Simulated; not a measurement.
# Direct or indirect: NaScSe2 (R-3m)

```
Se Sc Na
1.0
     1.95955    1.13135    6.90267
    -1.95955    1.13135    6.90267
     0.00000   -2.26269    6.90267
Se Sc Na
2 1 1
Direct
  0.76042 0.76042 0.76042
  0.23958 0.23958 0.23958
  0.50000 0.50000 0.50000
  0.00000 0.00000 0.00000
```

Method: PBE, independent particles, without spin-orbit coupling, line width 0.15 eV (Gaussian). The band structure gives a fundamental gap of 1.27 eV. The spectrum of vertical transitions near the edge:

```csv
E (eV),"Im ε, E ∥ xy","Im ε, E ∥ z"
0.78,0.00,0.00
0.90,0.00,0.00
1.02,0.00,0.00
1.14,0.00,0.00
1.26,0.00,0.00
1.38,0.00,0.00
1.50,0.00,0.00
1.62,0.00,0.00
1.74,0.07,0.00
1.86,0.66,0.01
1.98,2.52,0.03
2.10,4.96,0.08
2.22,6.90,0.33
2.34,9.08,1.12
2.46,12.41,2.81
2.58,15.26,4.98
2.70,14.43,6.20
2.82,10.48,6.01
2.94,7.14,5.34
3.06,5.37,4.84
3.18,4.49,4.58
```

**Question.** Is the gap direct or indirect, and about where do vertical transitions set in?

**Answer.** Indirect, by the band path, whose least direct gap is 1.93 eV. The curves fit this: they stay near zero above 1.27 eV and rise only from about 1.9 eV, though a forbidden direct transition would look alike. Lines are broadened by 0.15 eV, which spreads the edge, and phonons, which would give weak absorption from the fundamental gap up, are left out.

Measured cost of the runs behind these results (PBE, NaScSe2, 4 atoms, k-mesh 7×7×7, cutoff 420 eV), all on 4 threads of AMD EPYC 9R45 (Zen 5), shared host:

| run | dense mesh | wall time |
| --- | --- | --- |
| SCF and bands | – | 1.7 s |
| SCF and optical response | 10×10×10 | 21 s |

[Logs are printed without paths, hosts, clocks, repeated set-up lines and the standing remarks that a program may print on its own settings, such as how far it seeks lower states.]
